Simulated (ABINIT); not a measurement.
# Excitons of Mg2Ge (Fm-3m): kernels and approximations

Aim: the absorption spectrum of Mg2Ge (Fm-3m) with electron-hole interaction, and what each part of the kernel does.

Main program and level: ABINIT 10.8.3; PBE and many-body steps on it, plane waves.

Report form: the programs' logs are mostly left out.

The database entry behind the starting cell differs from later determinations by our own check (0.1 to 0.3 % short, probably kX units), so it need not match the best structure at ambient conditions.

**1. The starting structure**

It takes space group Fm-3m (No. 225, cubic). Conventional cell: a = 6.378 Å, b = 6.378 Å, c = 6.378 Å, α = 90.00°, β = 90.00°, γ = 90.00°. Mg has 4 Ge at 2.76 Å nearest. Ge has 8 Mg at 2.76 Å nearest. Farther neighbours are not listed.

The cell and positions come from the Crystallography Open Database and are kept as given unless a step says otherwise.

**2. Empty states on the mesh, 4×4×4 mesh, 120 bands**

This step: ABINIT 10.8.3; DFT, PBE, plane waves, norm-conserving pseudopotentials.

The sums over transitions need many empty states on a uniform mesh; this step solves for them.

File run.abi:

```
acell 3*1.0 Angstrom
rprim 
  -0.000000000000 3.189000000000 3.189000000000
  3.189000000000 -0.000000000000 3.189000000000
  3.189000000000 3.189000000000 -0.000000000000
ntypat 2
znucl 12 32
natom 3
typat 1 1 2
xred 
  0.250000000000 0.250000000000 0.250000000000
  0.750000000000 0.750000000000 0.750000000000
  0.000000000000 0.000000000000 0.000000000000
pp_dirpath "pseudos"
pseudos "Mg.upf, Ge.upf"
ecut 56
ngkpt 4 4 4
nshiftk 1
shiftk 0 0 0
kptopt 1
chksymbreak 0
iscf -2
irdden 1
istwfk *1
nband 120
nbdbuf 10
tolwfr 1e-09
nstep 60
prtvol 0
indata_prefix "in"
outdata_prefix "out"
tmpdata_prefix "tmp"
```

On the command line:

```bash
$ OMP_NUM_THREADS=1 mpirun -n 4 abinit run.abi > log
```

Run time: 34 s. Hardware: 4 MPI ranks of AMD EPYC 9R45, shared host; peak memory 0.53 GiB; 2.3 min of CPU time.

This step gave:

```yaml
gap: 0.1350 eV
k_of_the_valence_top: 0, 0, 0
k_of_the_conduction_bottom: 0.5, 0.5, 0
least_direct_gap: 1.045 eV
k_points_computed: 8
lowest_point_of_the_top_converged_band_above_the_valence_top: 61.8602 eV
```

On this mesh the gap is 0.135 eV.

The density comes from a self-consistent run that is not shown.

**3. Screening, 4×4×4 mesh, 110 bands, screening to 119.7 eV**

The RPA dielectric matrix is built and inverted for each q.

This step: RPA screening on PBE, plane waves, norm-conserving pseudopotentials.

run.abi, as its differences from that of step 2:

```diff
@@ -21,10 +21,11 @@
 chksymbreak 0
-iscf -2
-irdden 1
 istwfk *1
-nband 120
-nbdbuf 10
-tolwfr 1e-09
-nstep 60
-prtvol 0
+occopt 1
+irdwfk 1
+optdriver 3
+nband 110
+ecuteps 4.4
+inclvkb 2
+awtr 1
+symchi 1
 indata_prefix "in"
```

Elapsed: 47 s, on 4 MPI ranks; peak memory 2.1 GiB; 3.1 min of CPU time.

This step gave:

```yaml
eps_infinity_with_local_fields_on_this_mesh_along_the_program_s_q_direction: 37.33
the_same_without_local_fields: 41.96
plasma_frequency: 29.88 eV
plane_waves_in_the_screening_matrix: 181
```

Local fields lower ε∞ by 11 %.

**4. Self-energy, 4×4×4 mesh, 110 bands, screening to 119.7 eV**

The self-energy is evaluated for the states that the input lists, and the levels follow from it, in one-shot runs by the linearised quasiparticle equation.

This step: G0W0 on PBE, plane waves, norm-conserving pseudopotentials.

run.abi, as its differences from that of step 3:

```diff
@@ -24,8 +24,17 @@
 irdwfk 1
-optdriver 3
+optdriver 4
 nband 110
+gwcalctyp 0
+ecutsigx 56
+symsigma 1
+nkptgw 2
+kptgw 
+  0.0000000000 0.0000000000 0.0000000000
+  0.5000000000 0.5000000000 0.0000000000
+bdgw 
+  19 25
+  20 23
 ecuteps 4.4
-inclvkb 2
-awtr 1
-symchi 1
+irdscr 1
+ppmodel 1
 indata_prefix "in"
```

The job ended after 7.4 s (4 MPI ranks; peak memory 1.8 GiB).

This step gave:

```
G0W0 gap on the points computed              : 0.4040 eV
starting gap on the mesh                     : 0.1350 eV
k of the valence top                         : 0, 0, 0
k of the conduction bottom                   : 0.5, 0.5, 0
least direct G0W0 gap on the computed points : 1.600 eV
```

The gap on the mesh goes from 0.13 eV to 0.40 eV, a correction of +0.27 eV.

The gap opens by 0.269 eV; the next steps shift the empty bands rigidly by 0.269 eV. The least direct G0W0 gap is 1.600 eV, so this shift leaves the direct transitions −0.29 eV off.

**5. Excitons**

Optical absorption needs the electron-hole interaction, solved here in a basis of vertical transitions on the mesh.

This step: Bethe-Salpeter equation on PBE with a scissors shift, plane waves, norm-conserving pseudopotentials.

run.abi, as its differences from that of step 4:

```diff
@@ -24,17 +24,17 @@
 irdwfk 1
-optdriver 4
-nband 110
-gwcalctyp 0
-ecutsigx 56
-symsigma 1
-nkptgw 2
-kptgw 
-  0.0000000000 0.0000000000 0.0000000000
-  0.5000000000 0.5000000000 0.0000000000
-bdgw 
-  19 25
-  20 23
-ecuteps 4.4
+optdriver 99
+bs_calctype 1
+mbpt_sciss 0.269 eV
+bs_loband 19
+nband 26
+bs_exchange_term 1
+bs_coulomb_term 11
+bs_coupling 0
+bs_algorithm 1
+bs_freq_mesh 0 7 0.05 eV
+zcut 0.15 eV
+ecuteps 4
+ecutwfn 28
+inclvkb 2
 irdscr 1
-ppmodel 1
 indata_prefix "in"
```

Run time: 21 s. Hardware: 4 MPI ranks; peak memory 0.6 GiB; 81 s of CPU time.

This step gave:

```yaml
direct_gap_of_the_transition_levels: 1.314 eV
transitions_in_the_window: 960
first_strong_exciton_over_a_fiftieth_of_the_strongest_listed: 1.255 eV
lowest_state: 1.255 eV
binding_of_the_lowest_state_below_the_direct_gap: 0.05958 eV
coulomb_term_of_one_mesh_cell: 0.06816 eV
```

The binding is 0.87 times the screened Coulomb term of one mesh cell (0.07 eV), so it is not shown settled.

The lowest state lies at 1.255 eV, 0.060 eV under the direct gap.

Lines within 3 meV are set at the lowest of them, and the highest group, which the list may cut short, is left out. Exciton lines, with heights relative to the strongest:

| position (eV) | lines merged | oscillator strength, relative |
| --- | --- | --- |
| 1.255 | 3 | 93 |
| 1.913 | 1 | 65 |
| 1.921 | 2 | 100 |
| 1.939 | 3 | 0.2 |
| 1.954 | 2 | 15 |
| 2.035 | 2 | 36 |
| 2.051 | 1 | 13 |

The ε₂ has structure finer than the step of the table below, so its rows give means over 0.25 eV, whole bins alone (the curve runs from 0 to 6.95 eV). Peaks (eV: height): BSE 1.250: 46.1, 1.950: 98.4, 2.750: 84.2; no electron-hole interaction 1.300: 31.9, 2.100: 83.8, 2.850: 109; Kohn-Sham, no shift 1.050: 32.1, 1.800: 82.8, 2.600: 108.

Mean over the three Cartesian directions of q; broadening 0.15 eV; transition window only. Limits: finite bands, cutoff and mesh; no spin-orbit coupling; exciton not shown settled in the k mesh. Table of ε₂ by photon energy; means over each step:

| photon energy (eV) | BSE | no electron-hole interaction | Kohn-Sham, no shift |
| --- | --- | --- | --- |
| 0.25 | 0.952 | 0.667 | 1.15 |
| 0.50 | 2.29 | 1.55 | 3.01 |
| 0.75 | 5.03 | 3.16 | 8.46 |
| 1.00 | 14.9 | 7.96 | 25.7 |
| 1.25 | 38.8 | 24.9 | 18.8 |
| 1.50 | 25.5 | 19.8 | 24.7 |
| 1.75 | 50.1 | 23.0 | 68.6 |
| 2.00 | 82.2 | 65.8 | 52.0 |
| 2.25 | 38.5 | 55.1 | 40.4 |
| 2.50 | 39.5 | 39.5 | 88.1 |
| 2.75 | 74.3 | 84.1 | 67.4 |
| 3.00 | 40.7 | 72.4 | 26.3 |
| 3.25 | 16.6 | 27.8 | 15.0 |
| 3.50 | 10.6 | 15.4 | 19.2 |
| 3.75 | 14.7 | 18.7 | 18.3 |
| 4.00 | 15.1 | 19.1 | 6.63 |
| 4.25 | 5.78 | 7.17 | 3.69 |
| 4.50 | 3.49 | 3.78 | 3.58 |
| 4.75 | 3.66 | 3.60 | 3.26 |
| 5.00 | 3.17 | 3.32 | 3.01 |
| 5.25 | 2.67 | 2.97 | 4.23 |
| 5.50 | 4.23 | 4.28 | 2.29 |
| 5.75 | 2.53 | 2.40 | 2.24 |
| 6.00 | 2.09 | 2.22 | 2.93 |
| 6.25 | 2.62 | 2.91 | 3.15 |
| 6.50 | 3.08 | 3.12 | 2.87 |
| 6.75 | 4.62 | 2.99 | 1.52 |

**6. Triplet (no exchange term)**

run.abi, as its differences from that of step 5:

```diff
@@ -28,4 +28,4 @@
 bs_loband 19
-nband 26
-bs_exchange_term 1
+nband 25
+bs_exchange_term 0
 bs_coulomb_term 11
@@ -33,3 +33,3 @@
 bs_algorithm 1
-bs_freq_mesh 0 7 0.05 eV
+bs_freq_mesh 0 5 0.05 eV
 zcut 0.15 eV
```

The job ended after 14 s (4 MPI ranks; peak memory 0.59 GiB).

The lowest triplet lies at 1.234 eV; without spin-orbit coupling triplets are dark, so no spectrum is read.

**7. Beyond Tamm-Dancoff**

run.abi, as its differences from that of step 6:

```diff
@@ -29,5 +29,5 @@
 nband 25
-bs_exchange_term 0
+bs_exchange_term 1
 bs_coulomb_term 11
-bs_coupling 0
+bs_coupling 1
 bs_algorithm 1
```

The job ended after 31 s (4 MPI ranks; peak memory 0.64 GiB; 2.1 min of CPU time).

This step gave:

```
direct gap of the transition levels              : 1.314 eV
transitions in the window                        : 768
lowest state                                     : 1.25 eV
binding of the lowest state below the direct gap : 0.06449 eV
Coulomb term of one mesh cell                    : 0.06816 eV
```

The binding is 0.95 times the screened Coulomb term of one mesh cell (0.07 eV), so it is not shown settled.

The lowest state lies at 1.250 eV, 0.064 eV under the direct gap.

**8. Dielectric constant by perturbation theory**

The response to a uniform field gives ε∞, a yardstick for the screening that GW builds on its mesh.

This step: DFT, PBE, linear response to an electric field, plane waves, norm-conserving pseudopotentials.

File run.abi:

```
acell 3*1.0 Angstrom
rprim 
  -0.000000000000 3.189000000000 3.189000000000
  3.189000000000 -0.000000000000 3.189000000000
  3.189000000000 3.189000000000 -0.000000000000
ntypat 2
znucl 12 32
natom 3
typat 1 1 2
xred 
  0.250000000000 0.250000000000 0.250000000000
  0.750000000000 0.750000000000 0.750000000000
  0.000000000000 0.000000000000 0.000000000000
pp_dirpath "pseudos"
pseudos "Mg.upf, Ge.upf"
ecut 56
ngkpt 6 6 6
nshiftk 1
shiftk 0.5 0.5 0.5
chksymbreak 0
ndtset 3
nband 21
occopt 1
istwfk *1
nstep 60
tolwfr1 1e-18
iscf2 -3
rfelfd2 2
kptopt2 2
getwfk2 1
tolwfr2 1e-18
rfelfd3 3
kptopt3 2
getwfk3 1
getddk3 2
tolvrs3 1e-08
rfdir 1 1 1
nqpt2 1
nqpt3 1
qpt 0 0 0
prtwf3 0
prtden 0
optforces1 0
optstress1 0
kptopt1 1
indata_prefix "in"
outdata_prefix "out"
tmpdata_prefix "tmp"
```

Elapsed: 5.9 min, on 4 MPI ranks; peak memory 1.5 GiB.

The field response gives a mean ε∞ of 18.72, which the model screening below takes as its input.

**9. Model screening**

This step: Bethe-Salpeter equation on PBE with a scissors shift, plane waves, norm-conserving pseudopotentials.

File run.abi:

```
acell 3*1.0 Angstrom
rprim 
  -0.000000000000 3.189000000000 3.189000000000
  3.189000000000 -0.000000000000 3.189000000000
  3.189000000000 3.189000000000 -0.000000000000
ntypat 2
znucl 12 32
natom 3
typat 1 1 2
xred 
  0.250000000000 0.250000000000 0.250000000000
  0.750000000000 0.750000000000 0.750000000000
  0.000000000000 0.000000000000 0.000000000000
pp_dirpath "pseudos"
pseudos "Mg.upf, Ge.upf"
ecut 56
ngkpt 4 4 4
nshiftk 1
shiftk 0 0 0
kptopt 1
chksymbreak 0
istwfk *1
occopt 1
irdwfk 1
optdriver 99
bs_calctype 1
mbpt_sciss 0.269 eV
bs_loband 19
nband 26
bs_exchange_term 1
bs_coulomb_term 21
bs_coupling 0
bs_algorithm 2
bs_freq_mesh 0 7 0.05 eV
zcut 0.15 eV
ecuteps 4
ecutwfn 28
inclvkb 2
mdf_epsinf 18.72
irdden 1
bs_haydock_niter 300
bs_haydock_tol -0.02 0
indata_prefix "in"
outdata_prefix "out"
tmpdata_prefix "tmp"
```

Wall time 19 s (4 MPI ranks); peak memory 0.6 GiB.

This step gave:

| Item | Value |
| --- | --- |
| direct gap of the transition levels | 1.314 eV |
| transitions in the window | 960 |
| Coulomb term of one mesh cell | 0.1360 eV |

**10. Empty states on the mesh, 6×6×6 mesh, 36 bands**

This step: DFT, PBE, plane waves, norm-conserving pseudopotentials.

File run.abi:

```
acell 3*1.0 Angstrom
rprim 
  -0.000000000000 3.189000000000 3.189000000000
  3.189000000000 -0.000000000000 3.189000000000
  3.189000000000 3.189000000000 -0.000000000000
ntypat 2
znucl 12 32
natom 3
typat 1 1 2
xred 
  0.250000000000 0.250000000000 0.250000000000
  0.750000000000 0.750000000000 0.750000000000
  0.000000000000 0.000000000000 0.000000000000
pp_dirpath "pseudos"
pseudos "Mg.upf, Ge.upf"
ecut 56
ngkpt 6 6 6
nshiftk 1
shiftk 0.11 0.21 0.31
kptopt 3
chksymbreak 0
iscf -2
irdden 1
istwfk *1
nband 36
nbdbuf 4
tolwfr 1e-09
nstep 60
prtvol 0
indata_prefix "in"
outdata_prefix "out"
tmpdata_prefix "tmp"
```

Elapsed: 2.3 min, on 4 MPI ranks; peak memory 1.4 GiB; 9.1 min of CPU time.

This step gave:

```yaml
gap: 0.2109 eV
k_of_the_valence_top: 0.0183, 0.035, 0.0517
k_of_the_conduction_bottom: 0.0183, -0.465, -0.4483
least_direct_gap: 1.300 eV
k_points_computed: 216
lowest_point_of_the_top_converged_band_above_the_valence_top: 11.01 eV
```

On this mesh the gap is 0.211 eV.

**11. Denser, shifted k mesh (6×6×6)**

This step: Bethe-Salpeter equation on PBE with a scissors shift, plane waves, norm-conserving pseudopotentials.

run.abi, as its differences from that of step 10:

```diff
@@ -21,10 +21,23 @@
 chksymbreak 0
-iscf -2
+istwfk *1
+occopt 1
+irdwfk 1
+optdriver 99
+bs_calctype 1
+mbpt_sciss 0.269 eV
+bs_loband 19
+nband 26
+bs_exchange_term 1
+bs_coulomb_term 21
+bs_coupling 0
+bs_algorithm 2
+bs_freq_mesh 0 8 0.05 eV
+zcut 0.15 eV
+ecuteps 3
+ecutwfn 28
+inclvkb 2
+mdf_epsinf 18.72
 irdden 1
-istwfk *1
-nband 36
-nbdbuf 4
-tolwfr 1e-09
-nstep 60
-prtvol 0
+bs_haydock_niter 300
+bs_haydock_tol -0.02 0
 indata_prefix "in"
```

The job ended after 3.1 min (4 MPI ranks; peak memory 7.6 GiB; 13 min of CPU time).

This step gave:

```yaml
direct_gap_of_the_transition_levels: 1.569 eV
transitions_in_the_window: 3240
coulomb_term_of_one_mesh_cell: 0.09064 eV
```

Mean over the three Cartesian directions of q; broadening 0.15 eV; transition window only. Limits: finite bands, cutoff and mesh; no spin-orbit coupling; exciton not shown settled in the k mesh. ε₂ against photon energy; read off at these points:

| photon energy (eV) | BSE | no electron-hole interaction | Kohn-Sham, no shift |
| --- | --- | --- | --- |
| 0.000 | 0 | 0 | 0 |
| 0.250 | 0.215 | 0.176 | 0.252 |
| 0.500 | 0.466 | 0.377 | 0.552 |
| 0.750 | 0.810 | 0.639 | 0.993 |
| 1.000 | 1.39 | 1.04 | 1.87 |
| 1.250 | 2.79 | 1.84 | 4.75 |
| 1.500 | 6.99 | 4.48 | 6.25 |
| 1.750 | 9.25 | 6.13 | 15.2 |
| 2.000 | 27.5 | 13.9 | 26.2 |
| 2.100 | 31.9 | 22.1 | 23.2 |
| 2.250 | 26.9 | 26.6 | 24.3 |
| 2.500 | 30.9 | 23.7 | 46.3 |
| 2.700 | 47.3 | 38.4 | 58.1 |
| 2.750 | 49.1 | 44.2 | 56.2 |
| 2.800 | 49.8 | 49.5 | 51.9 |
| 2.950 | 44.3 | 58.2 | 31.6 |
| 3.000 | 39.6 | 57.2 | 25.5 |
| 3.250 | 15.8 | 27.6 | 14.5 |
| 3.500 | 11.2 | 14.8 | 15.4 |
| 3.750 | 12.3 | 15.3 | 14.1 |
| 4.000 | 11.0 | 14.4 | 10.6 |
| 4.250 | 8.64 | 10.8 | 8.88 |
| 4.500 | 7.60 | 8.94 | 8.13 |
| 4.750 | 7.29 | 8.18 | 6.97 |
| 5.000 | 6.63 | 7.05 | 6.11 |
| 5.250 | 6.29 | 6.21 | 4.98 |
| 5.500 | 5.35 | 5.08 | 3.80 |
| 5.750 | 4.45 | 3.89 | 2.95 |
| 6.000 | 3.67 | 2.97 | 2.55 |
| 6.250 | 3.27 | 2.62 | 1.99 |
| 6.500 | 2.89 | 2.02 | 1.56 |
| 6.750 | 2.24 | 1.60 | 1.28 |
| 7.000 | 1.92 | 1.30 | 1.03 |
| 7.250 | 1.60 | 1.04 | 0.947 |
| 7.500 | 1.55 | 0.960 | 0.809 |
| 7.750 | 1.44 | 0.818 | 0.666 |

**12. Empty states on the mesh, 6×6×6 mesh, 36 bands**

This step: DFT, PBE, plane waves, norm-conserving pseudopotentials.

run.abi, as its differences from that of step 11:

```diff
@@ -21,23 +21,10 @@
 chksymbreak 0
+iscf -2
+irdden 1
 istwfk *1
-occopt 1
-irdwfk 1
-optdriver 99
-bs_calctype 1
-mbpt_sciss 0.269 eV
-bs_loband 19
-nband 26
-bs_exchange_term 1
-bs_coulomb_term 21
-bs_coupling 0
-bs_algorithm 2
-bs_freq_mesh 0 8 0.05 eV
-zcut 0.15 eV
-ecuteps 3
-ecutwfn 28
-inclvkb 2
-mdf_epsinf 18.72
-irdden 1
-bs_haydock_niter 300
-bs_haydock_tol -0.02 0
+nband 36
+nbdbuf 4
+tolwfr 1e-09
+nstep 60
+prtvol 0
 indata_prefix "in"
```

Run time: 2.3 min. Hardware: 4 MPI ranks; peak memory 1.4 GiB; 9.1 min of CPU time.

Numbers from this step:

```
gap                                                           : 0.2109 eV
k of the valence top                                          : 0.0183, 0.035, 0.0517
k of the conduction bottom                                    : 0.0183, -0.465, -0.4483
least direct gap                                              : 1.300 eV
k points computed                                             : 216
lowest point of the top converged band, above the valence top : 11.01 eV
```

On this mesh the gap is 0.211 eV.

**13. Denser, shifted k mesh (6×6×6)**

This step: Bethe-Salpeter equation on PBE with a scissors shift, plane waves, norm-conserving pseudopotentials.

run.abi, as its differences from that of step 12:

```diff
@@ -21,10 +21,23 @@
 chksymbreak 0
-iscf -2
+istwfk *1
+occopt 1
+irdwfk 1
+optdriver 99
+bs_calctype 1
+mbpt_sciss 0.269 eV
+bs_loband 19
+nband 26
+bs_exchange_term 1
+bs_coulomb_term 21
+bs_coupling 0
+bs_algorithm 2
+bs_freq_mesh 0 8 0.05 eV
+zcut 0.15 eV
+ecuteps 3
+ecutwfn 28
+inclvkb 2
+mdf_epsinf 18.72
 irdden 1
-istwfk *1
-nband 36
-nbdbuf 4
-tolwfr 1e-09
-nstep 60
-prtvol 0
+bs_haydock_niter 300
+bs_haydock_tol -0.02 0
 indata_prefix "in"
```

It took 3.1 min on 4 MPI ranks; peak memory 7.6 GiB.

Numbers from this step:

* direct gap of the transition levels: 1.569 eV
* transitions in the window: 3240
* Coulomb term of one mesh cell: 0.09064 eV

**14. Two recursion steps**

run.abi, as its differences from that of step 13:

```diff
@@ -16,6 +16,6 @@
 ecut 56
-ngkpt 6 6 6
+ngkpt 4 4 4
 nshiftk 1
-shiftk 0.11 0.21 0.31
-kptopt 3
+shiftk 0 0 0
+kptopt 1
 chksymbreak 0
@@ -28,16 +28,14 @@
 bs_loband 19
-nband 26
+nband 23
 bs_exchange_term 1
-bs_coulomb_term 21
+bs_coulomb_term 11
 bs_coupling 0
 bs_algorithm 2
-bs_freq_mesh 0 8 0.05 eV
+bs_freq_mesh 0 4 0.05 eV
 zcut 0.15 eV
-ecuteps 3
+ecuteps 4
 ecutwfn 28
 inclvkb 2
-mdf_epsinf 18.72
-irdden 1
-bs_haydock_niter 300
-bs_haydock_tol -0.02 0
+irdscr 1
+bs_haydock_niter 2
 indata_prefix "in"
```

Elapsed: 4.9 s, on 4 MPI ranks; peak memory 0.59 GiB.

The run ended normally, though the input holds a fault or crude settings.

The fault put into this input: two recursion steps.

**15. The runs together**

Times are wall times on 4 MPI ranks of AMD EPYC 9R45, shared host, good to a factor of about two.

| run | mesh | transitions | broadening (eV) | direct gap (eV) | lowest state (eV) | binding (eV) | mesh cell's term (eV) | tallest peak (eV) | height | time |
| --- | --- | --- | --- | --- | --- | --- | --- | --- | --- | --- |
| excitons | 4×4×4 | 960 | 0.15 | 1.314 | 1.255 | 0.060 | 0.068 | 1.95 | 98.4 | 21 s |
| triplet (no exchange term) | 4×4×4 | 768 | 0.15 | 1.314 | 1.234 | 0.081 | 0.068 | - | - | 14 s |
| beyond Tamm-Dancoff | 4×4×4 | 768 | 0.15 | 1.314 | 1.250 | 0.064 | 0.068 | 1.95 | 94.5 | 31 s |
| model screening | 4×4×4 | 960 | 0.15 | 1.314 | - | - | 0.136 | 1.95 | 91.3 | 19 s |
| denser, shifted k mesh (6×6×6) | 6×6×6 | 3240 | 0.15 | 1.569 | - | - | 0.091 | 2.80 | 49.8 | 3.1 min |
| denser, shifted k mesh (6×6×6) | 6×6×6 | 3240 | 0.15 | 1.569 | - | - | 0.091 | 2.80 | 49.8 | 3.1 min |

**16. Outcome**

```json
{"excitons": "lowest state 1.255 eV (not settled in the k mesh)", "triplet (no exchange term)": "lowest state 1.234 eV (not settled in the k mesh)", "beyond Tamm-Dancoff": "lowest state 1.250 eV (not settled in the k mesh)", "model screening": "tallest peak 1.9 eV", "denser, shifted k mesh (6×6×6)": "tallest peak 2.8 eV"}
```

In words: On the 4×4×4 mesh the lowest exciton lies at 1.255 eV, 0.060 eV below the direct gap; one cell of the mesh carries a screened Coulomb term of 0.07 eV, so this binding is not shown settled. The rigid shift leaves the direct gap −0.29 eV from the G0W0 value, so all exciton energies with it are off by about as much; bindings are little touched. Triplet (no exchange term), against «excitons (4×4×4)»: the lowest state moves by −0.021 eV (keys changed: nband, bs_exchange_term and bs_freq_mesh). Triplets are dark. Beyond Tamm-Dancoff, against «excitons (4×4×4)»: the lowest state stays within 0.01 eV (keys changed: nband, bs_coupling and bs_freq_mesh). Model screening, against «excitons (4×4×4)»: the tallest peak stays (keys changed: bs_coulomb_term, bs_algorithm, irdscr, mdf_epsinf, irdden, bs_haydock_niter and bs_haydock_tol). Denser, shifted k mesh (6×6×6), against «model screening (4×4×4)»: the tallest peak goes from 1.95 eV to 2.80 eV (keys changed: ngkpt, shiftk, kptopt, bs_freq_mesh and ecuteps). Denser, shifted k mesh (6×6×6), against «denser, shifted k mesh (6×6×6)»: the tallest peak stays. For «beyond Tamm-Dancoff» the program prints the energy to 0.01 eV alone, so further digits and smaller shifts mean nothing. A rigid shift treats all transitions alike. In the G0W0 table the openings from the upper filled bands to the empty bands at the same k run from +0.38 to +0.55 eV (median +0.49), where the shift is +0.27 eV, so peaks stand off by such differences. Lines within a few meV of each other can be one level split by numerical noise, or distinct levels. Screening is static and electronic alone, and only transitions inside the band window count. The many-body steps are scalar-relativistic: spin-orbit coupling is not in them.

[Paths, hosts, dates, memory and timing lines, banners, echoed tables and standing remarks are left out of the program output.]

[Logs are printed without paths, hosts, clocks, repeated set-up lines and the standing remarks that a program may print on its own settings, such as how far it seeks lower states.]

[Runs of the session that timed out or met a known fault of the program may be left out.]

[Hosts, paths, dates, database ids (printed as entryN), source tags and the programs' standing remarks are cut or masked in the printed files.]

[G0W0 gaps are taken among the corrected bands and points alone; a level outside them can change the order at an edge.]

[Where the unnamed code stands beside ABINIT at settings called matched, ABINIT's density can come from a denser mesh and the files from another edition; pairs whose starting gaps differed by over 0.03 eV were left out, so agreement reads better than it is.]
